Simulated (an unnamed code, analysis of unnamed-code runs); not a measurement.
**Pb_Na in NaF (Fm-3m), charge +2**

One charge state (+2) of a substitutional impurity in NaF (Fm-3m), run in a cell of 64 host atoms with 1 Na taken out and 1 Pb put in.

Program: the unnamed code. Level of theory: plane-wave PAW DFT, PBEsol; relaxation and single points of a defect supercell at fixed charge in a uniform background. Results are calculated unless marked as measured.

**1. The starting structure**

The cell holds 64 atoms: 31 Na, 32 F and 1 Pb. Its edges and angles: a = 9.260 Å, b = 9.260 Å, c = 9.260 Å, α = 90.0°, β = 90.0°, γ = 90.0°. It derives from NaF (space group Fm-3m). Nearest the centre at fractional (0.500, 0.500, 0.500): Pb57 at 0.00 Å, F31 at 2.31 Å, F46 at 2.31 Å, F53 at 2.31 Å, F63 at 2.32 Å, F62 at 2.32 Å, F61 at 2.32 Å, Na12 at 3.27 Å. The cell carries charge +2.

Screening for the image-charge correction: ε∞ = 1.89, ε0 = 5.31, from a response run on this crystal (DFPT, PBEsol) at that run's own cell.

The cell's shortest repeat is 9.3 Å.

The run is spin-polarised, with the moment locked to 1 μB.

**2. Relaxing the atoms, PBEsol**

Random displacements of about 0.05 Å break the site symmetry at the start, so that the relaxation can reach a distorted minimum if there is one. Forces are taken at the zone centre alone. The cell holds 2 electrons fewer than the neutral one, with a uniform background that keeps it neutral on the whole. The electron count is odd, so at least one spin is unpaired; this run locks the moment at 1 μB.

Input file qp2_M1.relax_smeared/input.yaml:

```yaml
crystal:
  lattice:
    - [9.26, 0.0, 0.0]
    - [0.0, 9.26, 0.0]
    - [0.0, 0.0, 9.26]
  atoms:
    - { symbol: Na, position: [0.0, 0.0, 0.0] }
    - { symbol: Na, position: [0.0, 0.25, 0.25] }
    - { symbol: Na, position: [0.25, 0.0, 0.25] }
    - { symbol: Na, position: [0.25, 0.25, 0.0] }
    - { symbol: F, position: [0.0, 0.0, 0.25] }
    - { symbol: F, position: [0.0, 0.25, 0.0] }
    - { symbol: F, position: [0.25, 0.0, 0.0] }
    - { symbol: F, position: [0.25, 0.25, 0.25] }
    - { symbol: Na, position: [0.0, 0.0, 0.5] }
    - { symbol: Na, position: [0.0, 0.25, 0.75] }
    - { symbol: Na, position: [0.25, 0.0, 0.75] }
    - { symbol: Na, position: [0.25, 0.25, 0.5] }
    - { symbol: F, position: [0.0, 0.0, 0.75] }
    - { symbol: F, position: [0.0, 0.25, 0.5] }
    - { symbol: F, position: [0.25, 0.0, 0.5] }
    - { symbol: F, position: [0.25, 0.25, 0.75] }
    - { symbol: Na, position: [0.0, 0.5, 0.0] }
    - { symbol: Na, position: [0.0, 0.75, 0.25] }
    - { symbol: Na, position: [0.25, 0.5, 0.25] }
    - { symbol: Na, position: [0.25, 0.75, 0.0] }
    - { symbol: F, position: [0.0, 0.5, 0.25] }
    - { symbol: F, position: [0.0, 0.75, 0.0] }
    - { symbol: F, position: [0.25, 0.5, 0.0] }
    - { symbol: F, position: [0.25, 0.75, 0.25] }
    - { symbol: Na, position: [0.0, 0.5, 0.5] }
    - { symbol: Na, position: [0.0, 0.75, 0.75] }
    - { symbol: Na, position: [0.25, 0.5, 0.75] }
    - { symbol: Na, position: [0.25, 0.75, 0.5] }
    - { symbol: F, position: [0.0, 0.5, 0.75] }
    - { symbol: F, position: [0.0, 0.75, 0.5] }
    - { symbol: F, position: [0.25, 0.5, 0.5] }
    - { symbol: F, position: [0.25, 0.75, 0.75] }
    - { symbol: Na, position: [0.5, 0.0, 0.0] }
    - { symbol: Na, position: [0.5, 0.25, 0.25] }
    - { symbol: Na, position: [0.75, 0.0, 0.25] }
    - { symbol: Na, position: [0.75, 0.25, 0.0] }
    - { symbol: F, position: [0.5, 0.0, 0.25] }
    - { symbol: F, position: [0.5, 0.25, 0.0] }
    - { symbol: F, position: [0.75, 0.0, 0.0] }
    - { symbol: F, position: [0.75, 0.25, 0.25] }
    - { symbol: Na, position: [0.5, 0.0, 0.5] }
    - { symbol: Na, position: [0.5, 0.25, 0.75] }
    - { symbol: Na, position: [0.75, 0.0, 0.75] }
    - { symbol: Na, position: [0.75, 0.25, 0.5] }
    - { symbol: F, position: [0.5, 0.0, 0.75] }
    - { symbol: F, position: [0.5, 0.25, 0.5] }
    - { symbol: F, position: [0.75, 0.0, 0.5] }
    - { symbol: F, position: [0.75, 0.25, 0.75] }
    - { symbol: Na, position: [0.5, 0.5, 0.0] }
    - { symbol: Na, position: [0.5, 0.75, 0.25] }
    - { symbol: Na, position: [0.75, 0.5, 0.25] }
    - { symbol: Na, position: [0.75, 0.75, 0.0] }
    - { symbol: F, position: [0.5, 0.5, 0.25] }
    - { symbol: F, position: [0.5, 0.75, 0.0] }
    - { symbol: F, position: [0.75, 0.5, 0.0] }
    - { symbol: F, position: [0.75, 0.75, 0.25] }
    - { symbol: Pb, position: [0.5, 0.5, 0.5] }
    - { symbol: Na, position: [0.5, 0.75, 0.75] }
    - { symbol: Na, position: [0.75, 0.5, 0.75] }
    - { symbol: Na, position: [0.75, 0.75, 0.5] }
    - { symbol: F, position: [0.5, 0.5, 0.75] }
    - { symbol: F, position: [0.5, 0.75, 0.5] }
    - { symbol: F, position: [0.75, 0.5, 0.5] }
    - { symbol: F, position: [0.75, 0.75, 0.75] }
  host:
    repeats: [2, 2, 2]
    atoms:
      - { symbol: Na, position: [0.0, 0.0, 0.0] }
      - { symbol: Na, position: [0.0, 0.5, 0.5] }
      # ... 6 more atoms of the perfect host
total_charge: 2
basis:
  ecutwfc: 420
  xc_grid: 2
hamiltonian:
  xc: pbesol
kpoints:
  mp_grid: { grid: [1, 1, 1] }
magnetization:
  spin_polarized: true
  initial_magnetization: 1
  spin_locking: { lock_magnetization: hard }
scf:
  occupations: { method: fermi_dirac, width: 0.01 }
  max_iter: 100
output:
  forces: true
  charged_corrections:
    epsilon: 1.89
    static_epsilon: 5.31
    defect_position: [0.5, 0.5, 0.5]
relax:
  f_tol: 0.01
  max_steps: 80
  random_displacement: { amplitude: 0.05, seed: 9462 }
checkpoint:
  write: "../qp2_M1.relax_smeared.run"
  compress: false
  write_wavefunctions: true
  write_every: 100000
```

The run is started by

```
dft run input.yaml --threads 4 --pin off --max-ram 14131MiB --backend cpu --events-out ev --progress --plain --runs-dir out
```

Numbers of over 12 decimals in the logs are rounded to 6 here.

The log of the run:

```text
[... repeated set-up lines and file paths are left out, and long positions are rounded to six places ...]
Engine: dft, aarch64-unknown-linux-gnu
Pseudopotentials: kind: paw
Pseudopotential: Na, paw, valence charge 9, recommended cutoff 420 eV (normal), Na.paw
Pseudopotential: F, paw, valence charge 7, recommended cutoff 420 eV (normal), F.paw
Pseudopotential: Pb, paw, valence charge 14, recommended cutoff 420 eV (normal), Pb.paw
Functional definition: PBEsol
  exchange = pbesol_x
  correlation = pbesol_c
Crystal: 64 atoms, lattice volume = 794.023 Å³
Basis set: ecut = 420 eV, 15515 PW (Γ), exchange–correlation on 128×128×128 points (8 copies of the dense FFT grid, shifted against one another)
Bands: 322, of which v1, the nominal top of the filled ones, is band 258 counted from 1 (257 counted from 0)
Symmetry: 1 space group operations
k-points: 1
Non-local potential: Na, projectors of the file, l = 0: 3, l = 1: 2, l = 2: 1
Non-local potential: F, projectors of the file, l = 0: 2, l = 1: 2, l = 2: 1
Non-local potential: Pb, projectors of the file, l = 0: 2, l = 1: 2, l = 2: 2, l = 3: 2
PAW form: soft (Blöchl's): semilocal exchange-correlation on the pseudo side does not see the compensation charge
PAW frozen core: Na, regenerated for the run's functional, and the local potential with it (the file was generated under x = pbe(κ = 0.804, μ = 0.219515), c = pbe(β = 0.066725))
PAW frozen core: F, regenerated for the run's functional, and the local potential with it (the file was generated under x = pbe(κ = 0.804, μ = 0.219515), c = pbe(β = 0.066725))
PAW frozen core: Pb, regenerated for the run's functional, and the local potential with it (the file was generated under x = pbe(κ = 0.804, μ = 0.219515), c = pbe(β = 0.066725))
PAW one-centre angular grid: Na, 110 points (default); XC on 64 Gauss nodes
PAW one-centre angular grid: F, 110 points (default); XC on 64 Gauss nodes
PAW one-centre angular grid: Pb, 590 points (default); XC on 64 Gauss nodes
Initial density: superposition of atomic densities (chi_scale 0.1, normalization cell, long waves kept (reshape's long-wave potential 0.33 eV rms))
Starting moments: Σ|m| = 1 μB on 64 of 64 sites
Initial wavefunctions: pseudopotential atomic-orbital guess
Functional: x = pbesol(κ = 0.804, μ = 0.123457), c = pbesol(β = 0.046)
SCF iter   1: F=—  HF=-83299.169140 eV  |F-HF|=—  |Δ(HF+E_count)|=         —  Δρ=1.02e-1 (↑1.00e-1 ↓1.02e-1)  dr2=2.52e2  dr2_m=6.64e-2  M=1.000 μB ∫|m|=1.028 μB  β_m=0.30  ethr=3.10e-3  ⟨swp⟩=6.0  Hψ=2342  notcnv=0  defer=16
preconditioner: auto → Resta (q_TF=auto, 2.538 Å⁻¹)  ε∞=4.0  [insulator: Δε(μ)=1.503 eV  Ē_g=10.902 eV  σ=0.010 eV  W_gap=1.00  n_scr=202 (ndim 8)  ℏωp=18.8 eV  f_vac=0.000  D(μ)=0.00/eV (n_scr^D=0)  ε∞_Penn≈4.0]
spin=Collinear: Resta preconditioning applied to the charge; magnetization (m = ρ↑ − ρ↓) channel mixes plain (no charge-response kernel on spin).
SCF iter   2: F=—  HF=-83233.676740 eV  |F-HF|=—  |Δ(HF+E_count)|=    6.55e1  Δρ=4.45e-2 (↑4.20e-2 ↓4.45e-2)  dr2=5.81e1  dr2_m=1.24e-1  M=1.000 μB ∫|m|=1.081 μB  β_m=0.40  ethr=3.10e-3  ⟨swp⟩=3.0  Hψ=1220  notcnv=0  defer=116
SCF iter   3: F=—  HF=-83213.561349 eV  |F-HF|=—  |Δ(HF+E_count)|=    2.01e1  Δρ=1.79e-2 (↑1.67e-2 ↓1.79e-2)  dr2=1.30e1  dr2_m=3.99e-2  M=1.000 μB ∫|m|=1.104 μB  β_m=0.61  ethr=3.10e-3  ⟨swp⟩=3.0  Hψ=1210  notcnv=0  defer=120
SCF iter   4: F=—  HF=-83208.343749 eV  |F-HF|=—  |Δ(HF+E_count)|=    5.22e0  Δρ=1.73e-2 (↑6.42e-3 ↓1.73e-2)  dr2=3.25e0  dr2_m=3.86e-1  M=1.000 μB ∫|m|=1.116 μB  β_m=0.60  ethr=2.52e-3  ⟨swp⟩=3.0  Hψ=945  notcnv=0  defer=120
SCF iter   5: F=—  HF=-83208.525458 eV  |F-HF|=—  |Δ(HF+E_count)|=   1.82e-1  Δρ=1.01e-2 (↑5.00e-3 ↓1.01e-2)  dr2=1.70e0  dr2_m=7.85e-2  M=1.000 μB ∫|m|=1.147 μB  β_m=0.52  ethr=6.31e-4  ⟨swp⟩=2.0  Hψ=1204  notcnv=0  defer=120
SCF iter   6: F=—  HF=-83208.296112 eV  |F-HF|=—  |Δ(HF+E_count)|=   2.29e-1  Δρ=7.13e-3 (↑2.05e-3 ↓7.13e-3)  dr2=7.77e-1  dr2_m=6.94e-2  M=1.000 μB ∫|m|=1.145 μB  β_m=0.63  ethr=3.30e-4  ⟨swp⟩=2.0  Hψ=829  notcnv=0  defer=120
SCF iter   7: F=—  HF=-83208.199101 eV  |F-HF|=—  |Δ(HF+E_count)|=   9.70e-2  Δρ=4.74e-3 (↑8.32e-4 ↓4.74e-3)  dr2=3.22e-1  dr2_m=3.43e-2  M=1.000 μB ∫|m|=1.134 μB  β_m=0.82  ethr=1.51e-4  ⟨swp⟩=3.0  Hψ=637  notcnv=0  defer=120
SCF iter   8: F=—  HF=-83208.279852 eV  |F-HF|=—  |Δ(HF+E_count)|=   8.08e-2  Δρ=1.14e-2 (↑9.58e-4 ↓1.14e-2)  dr2=1.86e0  dr2_m=2.52e-1  M=1.000 μB ∫|m|=1.144 μB  β_m=0.77  ethr=6.25e-5  ⟨swp⟩=3.0  Hψ=794  notcnv=0  defer=120  recentre
SCF iter   9: F=—  HF=-83208.195869 eV  |F-HF|=—  |Δ(HF+E_count)|=   8.40e-2  Δρ=8.82e-3 (↑6.09e-4 ↓8.82e-3)  dr2=1.16e0  dr2_m=1.45e-1  M=1.000 μB ∫|m|=1.111 μB  β_m=0.89  ethr=6.25e-5  ⟨swp⟩=3.0  Hψ=540  notcnv=0  defer=120
SCF iter  10: F=—  HF=-83208.179800 eV  |F-HF|=—  |Δ(HF+E_count)|=   1.61e-2  Δρ=2.18e-3 (↑5.82e-4 ↓2.18e-3)  dr2=6.48e-2  dr2_m=6.50e-3  M=1.000 μB ∫|m|=1.117 μB  β_m=0.72  ethr=6.25e-5  ⟨swp⟩=2.0  Hψ=532  notcnv=0  defer=120
SCF iter  11: F=—  HF=-83208.176326 eV  |F-HF|=—  |Δ(HF+E_count)|=   3.47e-3  Δρ=1.52e-3 (↑2.36e-4 ↓1.52e-3)  dr2=2.91e-2  dr2_m=3.87e-3  M=1.000 μB ∫|m|=1.102 μB  β_m=0.65  ethr=1.26e-5  ⟨swp⟩=2.0  Hψ=766  notcnv=0  defer=120
SCF iter  12: F=—  HF=-83208.179229 eV  |F-HF|=—  |Δ(HF+E_count)|=   2.90e-3  Δρ=2.75e-3 (↑2.17e-4 ↓2.75e-3)  dr2=1.15e-1  dr2_m=1.36e-2  M=1.000 μB ∫|m|=1.126 μB  β_m=0.52  ethr=5.65e-6  ⟨swp⟩=2.0  Hψ=584  notcnv=0  defer=120  recentre
SCF iter  13: F=—  HF=-83208.175267 eV  |F-HF|=—  |Δ(HF+E_count)|=   3.96e-3  Δρ=6.35e-4 (↑8.00e-5 ↓6.35e-4)  dr2=2.88e-3  dr2_m=7.16e-4  M=1.000 μB ∫|m|=1.106 μB  β_m=0.56  ethr=5.65e-6  ⟨swp⟩=2.0  Hψ=565  notcnv=0  defer=120
SCF iter  14: F=—  HF=-83208.175214 eV  |F-HF|=—  |Δ(HF+E_count)|=   5.22e-5  Δρ=2.99e-4 (↑5.41e-5 ↓2.99e-4)  dr2=1.17e-3  dr2_m=1.43e-4  M=1.000 μB ∫|m|=1.106 μB  β_m=0.50  ethr=5.58e-7  ⟨swp⟩=2.0  Hψ=563  notcnv=0  defer=120
SCF iter  15: F=—  HF=-83208.176527 eV  |F-HF|=—  |Δ(HF+E_count)|=   1.31e-3  Δρ=1.36e-4 (↑2.53e-5 ↓1.36e-4)  dr2=2.39e-4  dr2_m=3.72e-5  M=1.000 μB ∫|m|=1.105 μB  β_m=0.54  ethr=2.28e-7  ⟨swp⟩=2.0  Hψ=560  notcnv=0  defer=120
SCF iter  16: F=—  HF=-83208.176529 eV  |F-HF|=—  |Δ(HF+E_count)|=   1.83e-6  Δρ=9.51e-5 (↑1.69e-5 ↓9.51e-5)  dr2=8.46e-5  dr2_m=1.51e-5  M=1.000 μB ∫|m|=1.106 μB  β_m=0.47  ethr=4.64e-8  ⟨swp⟩=2.0  Hψ=540  notcnv=0  defer=120
SCF iter  17: F=—  HF=-83208.176524 eV  |F-HF|=—  |Δ(HF+E_count)|=   4.53e-6  Δρ=4.34e-5 (↑9.74e-6 ↓4.34e-5)  dr2=2.57e-5  dr2_m=3.11e-6  M=1.000 μB ∫|m|=1.106 μB  β_m=0.48  ethr=1.64e-8  ⟨swp⟩=2.0  Hψ=540  notcnv=0  defer=120
SCF iter  18: F=—  HF=-83208.176524 eV  |F-HF|=—  |Δ(HF+E_count)|=   4.11e-7  Δρ=2.79e-5 (↑4.23e-6 ↓2.79e-5)  dr2=1.13e-5  dr2_m=1.43e-6  M=1.000 μB ∫|m|=1.106 μB  β_m=0.44  ethr=4.99e-9  ⟨swp⟩=1.0  Hψ=524  notcnv=0  defer=120
SCF iter  19: F=—  HF=-83208.176524 eV  |F-HF|=—  |Δ(HF+E_count)|=   1.31e-7  Δρ=1.00e-5 (↑2.46e-6 ↓1.00e-5)  dr2=9.16e-7  dr2_m=1.86e-7  M=1.000 μB ∫|m|=1.106 μB  β_m=0.50  ethr=4.85e-10  ⟨swp⟩=1.5  Hψ=1190  notcnv=0
SCF iter  20: F=—  HF=-83208.176524 eV  |F-HF|=—  |Δ(HF+E_count)|=   2.86e-8  Δρ=7.57e-6 (↑2.05e-6 ↓7.57e-6)  dr2=7.36e-7  dr2_m=9.69e-8  M=1.000 μB ∫|m|=1.106 μB  β_m=0.42  ethr=1.78e-10  ⟨swp⟩=2.0  Hψ=1142  notcnv=0
SCF iter  21: F=-83208.176524 eV  HF=-83208.176524 eV  |F-HF|=5.90e-8  |Δ(HF+E_count)|=   1.80e-8  Δρ=2.60e-6 (↑7.50e-7 ↓2.60e-6)  dr2=8.51e-8  dr2_m=1.26e-8  M=1.000 μB ∫|m|=1.106 μB  ethr=1.43e-10  ⟨swp⟩=2.0  Hψ=1167  notcnv=0
SCF 1 converged in 21 iterations: F = -83208.176524 eV  dr2 = 8.51e-8
  greatest PAW one-centre occupation: 0.999 electrons in one spin orbital (limit 2), on the Na atom at site 3 (counted from 0), in its partial waves of l = 0
relax step   1: F+E_penalty+E_count = -83208.17652382 eV  Δ(F+E_penalty+E_count) = +0.000e0 eV  max|allowed force component| = 9.798e-1 eV/Å  Δτ_max = 0.0000 Å  (21 SCF iters, dr2 threshold 2.50e-6 eV, accepted)
[... the SCF cycles and remarks between the steps are left out from here to the last step ...]
relax step   2: F+E_penalty+E_count = -83209.12021245 eV  Δ(F+E_penalty+E_count) = -9.437e-1 eV  max|allowed force component| = 6.926e-1 eV/Å  Δτ_max = 0.0905 Å  (7 SCF iters, dr2 threshold 6.00e-5 eV, accepted)
relax step   3: F+E_penalty+E_count = -83208.81620547 eV  Δ(F+E_penalty+E_count) = +3.040e-1 eV  max|allowed force component| = 2.093e0 eV/Å  Δτ_max = 0.1950 Å  (7 SCF iters, dr2 threshold 3.00e-5 eV, rejected (line search))
relax step   4: F+E_penalty+E_count = -83209.64191542 eV  Δ(F+E_penalty+E_count) = -5.217e-1 eV  max|allowed force component| = 8.153e-2 eV/Å  Δτ_max = 0.0960 Å  (9 SCF iters, accepted)
relax step   5: F+E_penalty+E_count = -83209.65247062 eV  Δ(F+E_penalty+E_count) = -1.056e-2 eV  max|allowed force component| = 4.813e-2 eV/Å  Δτ_max = 0.0164 Å  (7 SCF iters, dr2 threshold 4.15e-7 eV, accepted)
relax step   6: F+E_penalty+E_count = -83209.65603585 eV  Δ(F+E_penalty+E_count) = -3.565e-3 eV  max|allowed force component| = 6.661e-3 eV/Å  Δτ_max = 0.0153 Å  (7 SCF iters, dr2 threshold 1.45e-7 eV, accepted)
iter 1 solved again at ethr=3.75e-12 eV; its pass at ethr=3.10e-3 eV (dr2=1.93e-8 eV) is discarded
SCF iter   1: F=—  HF=-83209.656036 eV  |F-HF|=—  |Δ(HF+E_count)|=         —  Δρ=1.10e-6 (↑1.04e-6 ↓1.10e-6)  dr2=1.94e-8  dr2_m=5.77e-10  M=1.000 μB ∫|m|=1.132 μB  β_m=0.30  ethr=3.75e-12  ⟨swp⟩=1.0  Hψ=1782  notcnv=0  defer=120
SCF iter   2: F=-83209.656036 eV  HF=-83209.656036 eV  |F-HF|=1.74e-8  |Δ(HF+E_count)|=   1.13e-8  Δρ=7.26e-7 (↑7.26e-7 ↓7.19e-7)  dr2=9.57e-9  dr2_m=2.86e-10  M=1.000 μB ∫|m|=1.132 μB  ethr=3.75e-12  ⟨swp⟩=2.5  Hψ=1168  notcnv=0
SCF 7 converged in 2 iterations: F = -83209.656036 eV  dr2 = 9.57e-9
relax step   7: F+E_penalty+E_count = -83209.65603585 eV  Δ(F+E_penalty+E_count) = -3.842e-9 eV  max|allowed force component| = 6.670e-3 eV/Å  Δτ_max = 0.0000 Å  (2 SCF iters, accepted)
NSCF: frozen V_eff on 1 k-points
the band table was solved once a step of the walk had ended and its energy, with any forces and stress, was formed, with the checks that follow a solve (2315 applications of the Hamiltonian). They found nothing against the state; [...]
SCF converged after 2 iterations
Magnetization: 1.0000 μB (258.0000 up, 257.0000 down)
Absolute magnetization: 1.0602 μB (∫|ρ↑−ρ↓|, with the PAW one-centre terms)
Spin contamination: 0.0006 ħ² per cell (⟨S²⟩ above its minimum at these occupations)
Per-site moments (μB) at R_I (Å): [(2.4329618289818765e-5, 0.961438), (2.5877640139912862e-5, 0.947872), (2.5913581153256107e-5, 0.947964), [... 61 left out ...]
Free energy (F): -83209.656036 eV
Harris-Foulkes:  -83209.656036 eV  (|F-HF|=1.74e-8)
Internal energy: -83209.656036 eV  (E = F + TS)
E sigma→0 (E₀):  -83209.656036 eV
Fermi energy:    2.670185 (↑ 5.166583, ↓ 2.168566) eV
--- Per-component energies (eV) ---
  E_band       = -7203.022647
  E_kinetic    = 10663.802021
  E_local      = -53695.842640  (includes V_loc(G=0)·N_el)
  E_nonlocal   = 6310.366586
  E_hartree    = 19053.377420
  E_xc         = -3943.066088
  E_vxc        = -4940.304077  (∫ρ·V_xc dr)
  E_paw        = -24309.343542  (= ΣΔE_a)
  E_vpaw       = -3647.862265  (= ΣTr[D̂ρ^β])
  E_aug_tail   = 0.063197  (compensation charges beyond the density's cutoff)
  E_ewald      = -37292.128777
  E_core_change = 3.115788  (= ΣΔE_core)
  E_smearing   = -0.000000  (= −TS)
  E_closure    = 0.000000  (closes the sum)
  E_deformation_potential = 26.578712  (in the stress; not in F)
  Σ components = -83209.656036   (vs F -83209.656036, Δ=0.00e0)
--- Forces (eV/Å), atoms counted from 1 ---
  atom   1  Na    -0.00065613     0.00086440     0.00133038
  atom   2  Na    -0.00028854     0.00009671    -0.00008012
  [... 9 atoms left out ...]
  atom  12  Na     0.00015473    -0.00059219     0.00030061
  [... 18 atoms left out ...]
  atom  31  F     -0.00501290    -0.00000625     0.00083950
  [... 2 atoms left out ...]
  atom  34  Na     0.00142864     0.00117041     0.00096838
  [... 7 atoms left out ...]
  atom  42  Na     0.00061708    -0.00086311     0.00134336
  [... 3 atoms left out ...]
  atom  46  F     -0.00050668    -0.00666898    -0.00184812
  [... 6 atoms left out ...]
  atom  53  F     -0.00150742    -0.00000786    -0.00620088
  [... 3 atoms left out ...]
  atom  57  Pb    -0.00005044    -0.00001141     0.00152927
  [... 3 atoms left out ...]
  atom  61  F      0.00039887    -0.00007061     0.00505099
  atom  62  F     -0.00051720     0.00464130    -0.00113491
  atom  63  F      0.00615711     0.00006001    -0.00000329
  [... 1 atom left out ...]
  max |Σ_I F_I| component: 3.36e-4 eV/Å
--- Charged-cell corrections in eV (Makov–Payne, q = +2.000 e, ε = 5.310) ---
  F (periodic)     = -83209.656036  (uncorrected; the corrections below are reported, never added to it)
  E_corr1          = +1.661809  (monopole, q²α_M/2εL)
  F Makov-Payne    = -83207.994227  (F + E_corr1; no measured alignment; for a localised charge, not one spread in a band: unchecked)
  no potential alignment in this run, which stands beside a crystal: run the host's input off dft write-host-input, and read the two finished runs by dft place-levels (neither reads a slab, a wire or a sheet, whose cell leaves a vacuum)
--- Band table (eV) ---
  k-point 0 ↑: bands = ["-45.5186", "-45.5182", "-45.5180", "-45.3810", [... 314 left out ...] "16.0464", "16.1261", "16.1263", "16.1263"]
  k-point 0 ↓: bands = ["-45.5179", "-45.5175", "-45.5173", "-45.3810", [... 314 left out ...] "16.0564", "16.1391", "16.1393", "16.1393"]
--- Relaxed structure (7 steps of the walk, 6 accepted, 0 SCFs on fresh bases) ---
  F+E_penalty+E_count = -83209.65603585 eV   max|allowed force component| = 6.670e-3 eV/Å
  atoms:
    - { symbol: Na, position: [0.000604, 6.448508914189144e-5, 0.000288] }
    - { symbol: Na, position: [0.000570, 0.248265, 0.248488] }
    [... 9 atoms left out ...]
    - { symbol: Na, position: [0.239703, 0.239262, 0.500321] }
    [... 18 atoms left out ...]
    - { symbol: F, position: [0.258683, 0.500135, 0.500286] }
    [... 2 atoms left out ...]
    - { symbol: Na, position: [0.500557, 0.239228, 0.239408] }
    [... 7 atoms left out ...]
    - { symbol: Na, position: [0.500578, 0.239277, 0.761178] }
    [... 3 atoms left out ...]
    - { symbol: F, position: [0.500605, 0.258309, 0.500415] }
    [... 6 atoms left out ...]
    - { symbol: F, position: [0.500666, 0.500123, 0.258463] }
    [... 3 atoms left out ...]
    - { symbol: Pb, position: [0.500581, 0.500175, 0.500324] }
    [... 3 atoms left out ...]
    - { symbol: F, position: [0.500562, 0.500170, 0.742214] }
    - { symbol: F, position: [0.500619, 0.742073, 0.500395] }
    - { symbol: F, position: [0.742450, 0.500148, 0.500395] }
    [... 1 atom left out ...]
```

It took 80 s on 4 threads of Arm Neoverse V1, shared host; peak memory 1.7 GiB.

Step by step:

| step | energy less that of the first step (eV) | largest force component (eV/Å) |
| --- | --- | --- |
| 1 | 0.0000 | 0.9798 |
| 2 | -0.9437 | 0.6926 |
| 3 | -0.6397 | 2.0929 |
| 4 | -1.4654 | 0.0815 |
| 5 | -1.4759 | 0.0481 |
| 6 | -1.4795 | 0.0067 |
| 7 | -1.4795 | 0.0067 |

Relaxation step 3 was tried and not accepted.

The atoms that moved most (Å, from the sites as typed, ahead of the random displacement, the mean shift of all atoms taken out):

| atom | dx | dy | dz | length |
| --- | --- | --- | --- | --- |
| Na50 | 0.000 | 0.101 | -0.101 | 0.143 |
| Na59 | 0.101 | 0.001 | 0.101 | 0.143 |
| Na34 | 0.000 | -0.101 | -0.101 | 0.143 |
| Na58 | 0.000 | 0.101 | 0.101 | 0.143 |
| Na27 | -0.101 | 0.000 | 0.101 | 0.143 |
| Na60 | 0.100 | 0.101 | 0.000 | 0.143 |
| Na19 | -0.101 | 0.000 | -0.100 | 0.142 |
| Na12 | -0.101 | -0.101 | 0.000 | 0.142 |

The largest force component ends at 0.0067 eV/Å, within the tolerance of 0.01 eV/Å. The energy fell by 1.48 eV, counted from the randomly displaced start.

Neighbours of Pb57 at the end:

| atom | distance (Å) |
| --- | --- |
| F53 | 2.240 |
| F46 | 2.240 |
| F63 | 2.240 |
| F61 | 2.240 |
| F62 | 2.240 |
| F31 | 2.240 |
| Na28 | 3.416 |
| Na60 | 3.416 |
| Na19 | 3.416 |
| Na51 | 3.416 |
| Na42 | 3.416 |
| Na58 | 3.416 |
| Na44 | 3.416 |
| Na50 | 3.416 |
| Na27 | 3.416 |
| Na12 | 3.417 |

(Part 1 of 2 ends here.)

[Logs are printed without paths, hosts, clocks, repeated set-up lines and the standing remarks that a program may print on its own settings, such as how far it seeks lower states.]

[Hosts, paths, dates, database ids (printed as entryN), source tags and the programs' standing remarks are cut or masked in the printed files.]

[A defect's name tells the site on which it was built; relaxed atoms can leave that site.]

[For some hosts the program warned that the k-mesh of the response run may be too coarse for force constants and the static dielectric constant; such warnings are not shown here.]
